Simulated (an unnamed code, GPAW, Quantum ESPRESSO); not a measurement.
# Angle-resolved view of monolayer PdS2, part 3 of 8

How far below the vacuum do the levels of monolayer PdS2 lie, and where along the normal do they sit? Spin–orbit coupling is left out of the bands unless a step names it.

unnamed code, Quantum ESPRESSO 7.5 and GPAW 26.7.0; DFT, PBEsol, plane-wave PAW, default files, scalar-relativistic (the session's first sound run).

So far, gap on the k-mesh (eV): step 3 (relaxing the atoms) 1.40.

### 4. Bands by layer (continued)

Table of broadened DOS, unweighted empty DOS by E, zero at the valence-band maximum; read off at these points:

```csv
E (eV),"broadened DOS, unweighted empty DOS (states/eV/cell)"
-0.97,0
-0.77,0
-0.57,0
-0.37,0
-0.17,0
0.03,0
0.13,0
0.33,7.3e-6
0.53,3.2e-4
0.73,0.00693
0.93,0.0752
1.13,0.440
1.33,1.50
1.53,3.20
1.73,4.51
1.83,4.66
1.93,4.44
2.23,2.88
2.43,2.51
2.63,2.88
2.83,3.71
3.03,4.52
3.23,4.06
3.43,2.36
3.63,0.847
3.83,0.183
4.03,0.0574
4.33,0.706
4.53,2.29
4.73,4.12
4.93,4.59
5.13,4.06
```

The spectra weight each projected shell by its atomic cross section (Dirac–Hartree–Slater) and angular factor, for unpolarised light with the analyser at 90° from the beam. Broadening, on top of any smearing of the DOS itself: a Gaussian of 0.3 eV and a Lorentzian of 0.2 eV plus 0.03 times the binding energy (full widths), Fermi edge at 300 K. Each atom is damped by exp[−depth/(λ cos θ)], θ = 45° from the normal, λ from the universal curve. Curves are cut 10 eV under the photon energy, above any shell that the free atom's threshold puts out of reach, or at the lower edge of the window: 10.4 eV at 21.2 eV, 17.4 eV at 40.8 eV, 17.4 eV at 1486.7 eV and 17.4 eV at 8047.8 eV. A star in tables and legends marks shells that hold the states left over by the projection (1.6 % of the filled ones), a stand-in for orbitals that the files don't project on. Dipole terms alone, which is rough above 3 keV; no background, satellites or final-state effects.

How the area divides among the shells (%):

```csv
shell,21.2 eV,40.8 eV,1486.7 eV,8047.8 eV
S 3s,0.0,3.4,19.4,52.5
S 3p,35.4,3.6,10.1,5.1
Pd 4d,64.6,93.0,70.3,41.9
```

Cross sections used, in Mb an electron:

```csv
shell,21.2 eV,40.8 eV,1486.7 eV,8047.8 eV
S 3s,-,0.21,9.8e-4,1.5e-5
S 3p,1.1,0.14,2.5e-4,8.4e-7
Pd 4d,2.7,3.1,0.0016,6.2e-6
```

Regions along c: top from 9.2 to 12.7 Å, middle from 7.5 to 8.7 Å.

States with weight above 0.08 nearest the zero at X of the zone, within the window kept, -6.7 to 5.8 eV (levels that the program groups as degenerate share a row):

```csv
E (eV),"weight, total","weight, top","weight, middle"
-4.29,2.00,0.15,1.18
-3.42,2.00,0.27,0.92
-2.82,2.00,0.08,1.41
-2.34,2.00,0.07,1.41
-1.67,2.00,0.11,1.30
-1.50,2.00,0.14,1.04
-0.18,2.00,0.26,1.01
1.72,2.00,0.20,1.02
3.15,2.00,0.24,1.02
5.15,2.00,0.60,0.41
```

States with weight above 0.08 nearest the zero at Γ of the zone, within the window kept, -6.7 to 5.8 eV (levels that the program groups as degenerate share a row):

```csv
E (eV),"weight, total","weight, top","weight, middle"
-2.57,1.00,0.01,0.89
-2.24,1.00,0.03,0.69
-2.22,1.00,0.02,0.77
-1.55,1.00,0.05,0.66
-0.91,1.00,0.11,0.56
-0.85,1.00,0.07,0.55
-0.01,1.00,0.15,0.36
2.20,1.00,0.08,0.66
2.40,1.00,0.16,0.34
2.64,1.00,0.17,0.28
```

States with weight above 0.08 nearest the zero at Y of the zone, within the window kept, -6.7 to 5.8 eV (levels that the program groups as degenerate share a row):

```csv
E (eV),"weight, total","weight, top","weight, middle"
-5.17,2.00,0.11,1.27
-4.30,2.00,0.20,1.03
-3.65,2.00,0.18,1.05
-3.28,2.00,0.12,1.32
-1.94,2.00,0.06,1.47
-1.48,2.00,0.09,1.40
-1.31,2.00,0.15,1.00
-0.30,2.00,0.28,0.98
1.92,2.00,0.17,1.16
2.62,2.00,0.30,0.75
```

States with weight above 0.08 nearest the zero at S of the zone, within the window kept, -6.7 to 5.8 eV (levels that the program groups as degenerate share a row):

```csv
E (eV),"weight, total","weight, top","weight, middle"
-4.89,2.00,0.25,0.80
-3.00,2.00,0.03,1.67
-2.26,2.00,0.06,1.37
-1.86,2.00,0.08,1.37
-1.64,2.00,0.17,0.88
-1.37,2.00,0.14,1.10
-0.94,2.00,0.36,0.79
1.39,2.00,0.07,1.52
3.48,2.00,0.33,0.72
4.64,2.00,0.54,0.48
```

The largest force component on a free atom is 0.014 eV/Å, so the atoms are at rest for these settings too.

### 5. Quantum ESPRESSO: self-consistent run

This step: DFT, PBEsol, plane waves, ultrasoft GBRV pseudopotentials, scalar-relativistic (Quantum ESPRESSO 7.5).

The main run's cell is run in Quantum ESPRESSO, with other potentials, to see which digits hang on the program.

File scf.in:

```
&control
  calculation = 'scf'
  prefix = 'pes'
  outdir = './tmp'
  pseudo_dir = './pp'
  tprnfor = .true.
/
&system
  ibrav = 0
  nat = 6
  ntyp = 2
  ecutwfc = 40.0
  ecutrho = 200.0
  occupations = 'smearing'
  nbnd = 37
  smearing = 'fd'
  degauss = 0.00147
/
&electrons
  conv_thr = 3.6e-08
  mixing_beta = 0.3
  electron_maxstep = 120
  mixing_mode = 'local-TF'
/
ATOMIC_SPECIES
S 32.0600 s_pbesol_v1.4.uspp.F.UPF
Pd 106.4200 pd_pbesol_v1.4.uspp.F.UPF
CELL_PARAMETERS angstrom
 5.357712496 0.000000000 0.000000000
 0.000000000 5.470529236 0.000000000
 0.000000000 0.000000000 16.129650000
ATOMIC_POSITIONS crystal
S 0.896107469 0.888468134 0.540296645
S 0.603892531 0.388468134 0.540296645
Pd 0.000000000 0.500000000 0.500000000
Pd 0.500000000 0.000000000 0.500000000
S 0.396107469 0.611531866 0.459703355
S 0.103892531 0.111531866 0.459703355
K_POINTS automatic
6 6 1 0 0 0
```

On the command line:

```
$ OMP_NUM_THREADS=1 mpirun -n 4 pw.x -nk 4 -in scf.in > scf.out
```

Numbers of over 12 decimals in the logs are rounded to 6 here.

The program printed:

```text
Program PWSCF v.7.5 starts

     This program is part of the open-source Quantum ESPRESSO suite
     for quantum simulation of materials; please cite
         "P. Giannozzi et al., J. Phys.:Condens. Matter 21 395502 (2009);
         "P. Giannozzi et al., J. Phys.:Condens. Matter 29 465901 (2017);
         "P. Giannozzi et al., J. Chem. Phys. 152 154105 (2020);
          URL
     in publications or presentations arising from this work. More details at

     Parallel version (MPI & OpenMP), running on       4 processor cores
     Number of MPI processes:                 4
     Threads/MPI process:                     1

     MPI processes distributed on     1 nodes
     98506 MiB available memory on the printing compute node when the environment starts

     Current dimensions of program PWSCF are:
     Max number of different atomic species (ntypx) = 10
     Max number of k-points (npk) =  40000
     Max angular momentum in pseudopotentials (lmaxx) =  4
     Message from routine setup:
     using ibrav=0 with symmetry is DISCOURAGED, use correct ibrav instead

     K-points division:     npool     =       4
     Subspace diagonalization in iterative solution of the eigenvalue problem:
     a serial algorithm will be used

     G-vector sticks info
     --------------------
     sticks:   dense  smooth     PW     G-vecs:    dense   smooth      PW
     Sum        1671    1337    379               152431   109023   16647

     Using Slab Decomposition

     bravais-lattice index     =            0
     lattice parameter (alat)  =      10.1246  a.u.
     unit-cell volume          =    3190.2910 (a.u.)^3
     number of atoms/cell      =            6
     number of atomic types    =            2
     number of electrons       =        56.00
     number of Kohn-Sham states=           37
     kinetic-energy cutoff     =      40.0000  Ry
     charge density cutoff     =     200.0000  Ry
     scf convergence threshold =      3.6E-08
     mixing beta               =       0.3000
     number of iterations used =            8  local-TF  mixing
     Exchange-correlation= SLA  PW   PSX  PSC
                           (   1   4  10   8   0   0   0)

     celldm(1)=  10.124609  celldm(2)=   0.000000  celldm(3)=   0.000000
     celldm(4)=   0.000000  celldm(5)=   0.000000  celldm(6)=   0.000000

     crystal axes: (cart. coord. in units of alat)
               a(1) = (   1.000000   0.000000   0.000000 )
               a(2) = (   0.000000   1.021057   0.000000 )
               a(3) = (   0.000000   0.000000   3.010548 )

     reciprocal axes: (cart. coord. in units 2 pi/alat)
               b(1) = (  1.000000  0.000000  0.000000 )
               b(2) = (  0.000000  0.979377  0.000000 )
               b(3) = (  0.000000  0.000000  0.332165 )

     PseudoPot. # 1 for S  read from file:
     ./pp/s_pbesol_v1.4.uspp.F.UPF
     Pseudo is Ultrasoft + core correction, Zval =  6.0
     Generated by new atomic code, or converted to UPF format
     Using radial grid of  907 points,  6 beta functions with:
                l(1) =   0
                l(2) =   0
                l(3) =   1
                l(4) =   1
                l(5) =   2
                l(6) =   2
     Q(r) pseudized with  8 coefficients,  rinner =    1.300   1.300   1.300
                                                       1.300   1.300

     PseudoPot. # 2 for Pd read from file:
     ./pp/pd_pbesol_v1.4.uspp.F.UPF
     Pseudo is Ultrasoft + core correction, Zval = 16.0
     Generated by new atomic code, or converted to UPF format
     Using radial grid of  887 points,  6 beta functions with:
                l(1) =   0
                l(2) =   0
                l(3) =   1
                l(4) =   1
                l(5) =   2
                l(6) =   2
     Q(r) pseudized with  8 coefficients,  rinner =    1.130   1.130   1.130
                                                       1.130   1.130

     atomic species   valence    mass     pseudopotential
     S                 6.00    32.06000     S ( 1.00)
     Pd               16.00   106.42000     Pd( 1.00)

      4 Sym. Ops., with inversion, found ( 2 have fractional translation)

   Cartesian axes

     site n.     atom                  positions (alat units)
         1        S      tau(   1) = (   0.8961075   0.9071765   1.6265889  )
         2        S      tau(   2) = (   0.6038925   0.3966481   1.6265889  )
         3        Pd     tau(   3) = (   0.0000000   0.5105284   1.5052739  )
         4        Pd     tau(   4) = (   0.5000000   0.0000000   1.5052739  )
         5        S      tau(   5) = (   0.3961075   0.6244088   1.3839590  )
         6        S      tau(   6) = (   0.1038925   0.1138804   1.3839590  )

     number of k points=    16  Fermi-Dirac smearing, width (Ry)=  0.0015
                       cart. coord. in units 2pi/alat
        k(    1) = (   0.0000000   0.0000000   0.0000000), wk =   0.0555556
        k(    2) = (   0.0000000   0.1632296   0.0000000), wk =   0.1111111
        k(    3) = (   0.0000000   0.3264591   0.0000000), wk =   0.1111111
        k(    4) = (   0.0000000  -0.4896887   0.0000000), wk =   0.0555556
        k(    5) = (   0.1666667   0.0000000   0.0000000), wk =   0.1111111
        k(    6) = (   0.1666667   0.1632296   0.0000000), wk =   0.2222222
        k(    7) = (   0.1666667   0.3264591   0.0000000), wk =   0.2222222
        k(    8) = (   0.1666667  -0.4896887   0.0000000), wk =   0.1111111
        k(    9) = (   0.3333333   0.0000000   0.0000000), wk =   0.1111111
        k(   10) = (   0.3333333   0.1632296   0.0000000), wk =   0.2222222
        k(   11) = (   0.3333333   0.3264591   0.0000000), wk =   0.2222222
        k(   12) = (   0.3333333  -0.4896887   0.0000000), wk =   0.1111111
        k(   13) = (  -0.5000000   0.0000000   0.0000000), wk =   0.0555556
        k(   14) = (  -0.5000000   0.1632296   0.0000000), wk =   0.1111111
        k(   15) = (  -0.5000000   0.3264591   0.0000000), wk =   0.1111111
        k(   16) = (  -0.5000000  -0.4896887   0.0000000), wk =   0.0555556

     Dense  grid:   152431 G-vectors     FFT dimensions: (  48,  48, 144)

     Smooth grid:   109023 G-vectors     FFT dimensions: (  48,  48, 125)

     Initial potential from superposition of free atoms

     starting charge      54.9998, renormalised to      56.0000

     negative rho (up, down):  1.532E-01 0.000E+00
     Starting wfcs are   40 randomized atomic wfcs

[...]
iteration #  8     ecut=    40.00 Ry     beta= 0.30
     Davidson diagonalization with overlap
     ethr =  3.31E-06,  avg # of iterations =  7.1

     negative rho (up, down):  1.727E-01 0.000E+00

     total energy              =    -493.44126503 Ry
     estimated scf accuracy    <       0.00081430 Ry

     iteration #  9     ecut=    40.00 Ry     beta= 0.30
     Davidson diagonalization with overlap
     ethr =  1.45E-06,  avg # of iterations =  9.3

     negative rho (up, down):  1.687E-01 0.000E+00

     total energy              =    -493.44125863 Ry
     estimated scf accuracy    <       0.00010880 Ry

     iteration # 10     ecut=    40.00 Ry     beta= 0.30
     Davidson diagonalization with overlap
     ethr =  1.94E-07,  avg # of iterations =  7.5

     negative rho (up, down):  1.604E-01 0.000E+00

     total energy              =    -493.44115985 Ry
     estimated scf accuracy    <       0.00005778 Ry

     iteration # 11     ecut=    40.00 Ry     beta= 0.30
     Davidson diagonalization with overlap
     ethr =  1.03E-07,  avg # of iterations =  9.9

     negative rho (up, down):  1.599E-01 0.000E+00

     total energy              =    -493.44115574 Ry
     estimated scf accuracy    <       0.00000526 Ry

     iteration # 12     ecut=    40.00 Ry     beta= 0.30
     Davidson diagonalization with overlap
     ethr =  9.40E-09,  avg # of iterations =  4.1

     negative rho (up, down):  1.597E-01 0.000E+00

     total energy              =    -493.44115340 Ry
     estimated scf accuracy    <       0.00000160 Ry

     iteration # 13     ecut=    40.00 Ry     beta= 0.30
     Davidson diagonalization with overlap
     ethr =  2.86E-09,  avg # of iterations =  5.0

     negative rho (up, down):  1.595E-01 0.000E+00

     total energy              =    -493.44115309 Ry
     estimated scf accuracy    <       0.00000239 Ry

     iteration # 14     ecut=    40.00 Ry     beta= 0.30
     Davidson diagonalization with overlap
     ethr =  2.86E-09,  avg # of iterations =  2.0

     negative rho (up, down):  1.595E-01 0.000E+00

     End of self-consistent calculation

          k = 0.0000 0.0000 0.0000 ( 13625 PWs)   bands (ev):

   -52.5151 -52.5109 -52.4705 -52.4660 -51.6423 -51.6414 -17.7628 -16.8234
   -13.4620 -13.0343  -8.8880  -7.7523  -7.5241  -7.0813  -6.7955  -6.7730
    -5.6490  -5.3852  -5.2892  -5.0777  -4.9450  -4.7134  -4.3784  -4.3550
    -3.6892  -3.0539  -2.9874  -2.1506   0.0597   0.2687   0.5077   1.1990
     2.5126   2.7278   3.2009   3.4726   3.9425

          k = 0.0000 0.1632 0.0000 ( 13661 PWs)   bands (ev):

   -52.5148 -52.5112 -52.4702 -52.4663 -51.6422 -51.6415 -17.6805 -16.8485
   -13.4968 -13.2017  -8.6793  -7.8833  -7.6551  -7.3161  -6.6614  -6.6237
    -5.8547  -5.7961  -5.0214  -4.7516  -4.6363  -4.6095  -4.2501  -4.1526
    -3.6997  -3.1549  -2.9877  -2.2024  -0.0624   0.1558   0.3885   1.2069
     2.5679   2.6431   3.3026   3.5552   4.5109

          k = 0.0000 0.3265 0.0000 ( 13637 PWs)   bands (ev):

   -52.5140 -52.5119 -52.4694 -52.4671 -51.6421 -51.6416 -17.4597 -16.9564
   -13.5764 -13.4838  -8.5151  -8.3160  -7.4973  -7.3096  -6.5253  -6.4177
    -6.2064  -5.8053  -5.1722  -5.0035  -4.2542  -4.1258  -3.8342  -3.7105
    -3.6435  -3.3228  -2.8686  -2.2462  -0.2297  -0.1773   0.3914   0.9484
     2.7244   2.8529   3.5173   3.7937   4.2186

          k = 0.0000-0.4897 0.0000 ( 13592 PWs)   bands (ev):

   -52.5130 -52.5130 -52.4683 -52.4683 -51.6418 -51.6418 -17.1805 -17.1805
   -13.6124 -13.6124  -8.5185  -8.5185  -7.3152  -7.3152  -6.4448  -6.4448
    -5.7919  -5.7919  -5.4236  -5.4236  -4.0829  -4.0829  -3.6191  -3.6191
    -3.4488  -3.4488  -2.4417  -2.4417  -0.2247  -0.2247   0.4869   0.4869
     3.1031   3.1031   3.4620   3.4621   4.3476

          k = 0.1667 0.0000 0.0000 ( 13653 PWs)   bands (ev):

[...]
2.6174   3.2223   3.3028   3.7092   3.9390

          k = 0.1667 0.1632 0.0000 ( 13647 PWs)   bands (ev):

[...]
2.6749   3.0178   3.3798   3.7173   4.1434

          k = 0.1667 0.3265 0.0000 ( 13603 PWs)   bands (ev):

[...]
2.6193   3.1622   3.4197   3.9322   4.1313

          k = 0.1667-0.4897 0.0000 ( 13616 PWs)   bands (ev):

[...]
2.8348   2.8348   3.8491   3.8495   4.5038

          k = 0.3333 0.0000 0.0000 ( 13640 PWs)   bands (ev):

[...]
2.8347   3.3623   3.6939   3.9984   4.3616

          k = 0.3333 0.1632 0.0000 ( 13650 PWs)   bands (ev):

[...]
2.7179   3.2938   3.5790   4.1077   4.2113

          k = 0.3333 0.3265 0.0000 ( 13629 PWs)   bands (ev):

[...]
2.4959   3.0240   3.7654   4.3292   4.5396

          k = 0.3333-0.4897 0.0000 ( 13600 PWs)   bands (ev):

[...]
2.6102   2.6102   4.2629   4.2632   4.9113

          k =-0.5000 0.0000 0.0000 ( 13644 PWs)   bands (ev):

[...]
3.0100   3.0100   4.1634   4.1635   4.6401

          k =-0.5000 0.1632 0.0000 ( 13646 PWs)   bands (ev):

[...]
2.8286   2.8286   4.2389   4.2391   4.6797

          k =-0.5000 0.3265 0.0000 ( 13640 PWs)   bands (ev):

   -52.5132 -52.5132 -52.4681 -52.4681 -51.6418 -51.6418 -17.0291 -17.0291
   -13.9177 -13.9177  -8.6582  -8.6582  -7.4221  -7.4221  -6.6514  -6.6514
    -5.1898  -5.1898  -4.5064  -4.5064  -4.4478  -4.4478  -3.6381  -3.6381
    -3.5722  -3.5722  -2.8369  -2.8369  -0.5589  -0.5589   1.1749   1.1749
     2.5859   2.5859   4.4010   4.4014   4.9294

          k =-0.5000-0.4897 0.0000 ( 13660 PWs)   bands (ev):

   -52.5132 -52.5132 -52.4681 -52.4681 -51.6418 -51.6418 -16.9721 -16.9721
   -14.0412 -14.0412  -8.6938  -8.6938  -7.0765  -7.0765  -7.0306  -7.0306
    -5.1488  -5.1488  -4.4007  -4.4007  -4.0047  -4.0047  -3.7775  -3.7775
    -3.5078  -3.5078  -3.0751  -3.0751  -0.7508  -0.7508   1.3406   1.3406
     2.5010   2.5011   4.4487   4.4487   5.0481

     the Fermi energy is    -1.5444 ev

!    total energy              =    -493.44115359 Ry
     estimated scf accuracy    <       0.00000002 Ry
     smearing contrib. (-TS)   =      -0.00000000 Ry
     internal energy E=F+TS    =    -493.44115359 Ry

     The total energy is F=E-TS. E is the sum of the following terms:
     one-electron contribution =   -1579.74832439 Ry
     hartree contribution      =     797.08113721 Ry
     xc contribution           =     -95.68058566 Ry
     ewald contribution        =     384.90661925 Ry

     convergence has been achieved in  14 iterations

     negative rho (up, down):  1.595E-01 0.000E+00

     Forces acting on atoms (cartesian axes, Ry/au):

     atom    1 type  1   force =     0.00200426    0.00111445    0.00086127
     atom    2 type  1   force =    -0.00200426    0.00111445    0.00086127
     atom    3 type  2   force =     0.00000000    0.00000000    0.00000000
     atom    4 type  2   force =     0.00000000    0.00000000    0.00000000
     atom    5 type  1   force =     0.00200426   -0.00111445   -0.00086127
     atom    6 type  1   force =    -0.00200426   -0.00111445   -0.00086127

     Total force =     0.004899     Total SCF correction =     0.000071

     XML data file, charge density, pseudopotentials, collected wavefunctions

     Called by init_run:

     Called by electrons:

     Called by c_bands:

     Called by *egterg:

     Called by h_psi:

     General routines

     Parallel routines

=------------------------------------------------------------------------------=
   JOB DONE.
=------------------------------------------------------------------------------=
```

Numbers from this step:

- free energy: -6713.6089 eV
- Fermi energy: -1.544 eV
- gap on the k-mesh: 1.391 eV

### 6. Quantum ESPRESSO: planar potential

pp.x writes the bare plus Hartree potential and average.x takes its planar mean, whose flat part in the vacuum is the vacuum level.

File pp.in:

```
&inputpp
  prefix = 'pes'
  outdir = './tmp'
  filplot = 'v.dat'
  plot_num = 11
/
```

File average.in:

```
1
v.dat
1.0
400
3
3.779
```

On the command line:

```
$ OMP_NUM_THREADS=1 pp.x -in pp.in > pp.out
$ OMP_NUM_THREADS=1 average.x < average.in > average.out
```

The program printed:

```text
[banner, memory and clock lines left out]
Program POST-PROC v.7.5 starts

          URL

     ./tmp/pes.save/

     IMPORTANT: XC functional enforced from input :
     Exchange-correlation= PBESOL
                           (   1   4  10   8   0   0   0)
     Any further DFT definition will be discarded
     Please, verify this is what you really want

     G-vector sticks info

     negative rho (up, down):  1.595E-01 0.000E+00

     Calling punch_plot, plot_num =  11
     Writing data to file  v.dat
     Message from routine chdens:
     namelist plot not found or invalid, exiting
```

This step gave:

| Property | Result |
| --- | --- |
| ionisation potential, upper face | 5.582 eV |
| upper vacuum level less the lowest empty level (Kohn–Sham affinity) | 4.191 eV |
| ionisation potential, lower face | 5.582 eV |

From the valence-band maximum. The planar mean, electrostatic potential by z:

```csv
z (Å),"planar mean, electrostatic potential (eV)"
0.0,5.58
0.5,5.58
1.0,5.58
1.5,5.58
2.0,5.58
2.5,5.58
3.0,5.58
3.5,5.58
4.0,5.58
4.5,5.58
5.0,5.56
5.5,5.49
6.0,5.16
6.5,3.55
7.0,-3.20
7.5,-11.1
8.0,-10.1
8.5,-11.5
9.0,-5.87
9.5,2.55
10.0,4.95
10.5,5.45
11.0,5.55
11.5,5.58
12.0,5.58
12.5,5.58
13.0,5.58
13.5,5.58
14.0,5.58
14.5,5.58
15.0,5.58
15.5,5.58
16.0,5.58
```

[end of part 3 of 8]

[Logs are printed without paths, hosts, clocks, repeated set-up lines and the standing remarks that a program may print on its own settings, such as how far it seeks lower states.]

[Hosts, paths, dates, database ids (printed as entryN), source tags and the programs' standing remarks are cut or masked in the printed files.]

[Maps of the electrostatic potential energy from the unnamed code leave out the sawtooth potential of an applied field or a dipole correction, so their vacuum need not be flat; work functions include it.]
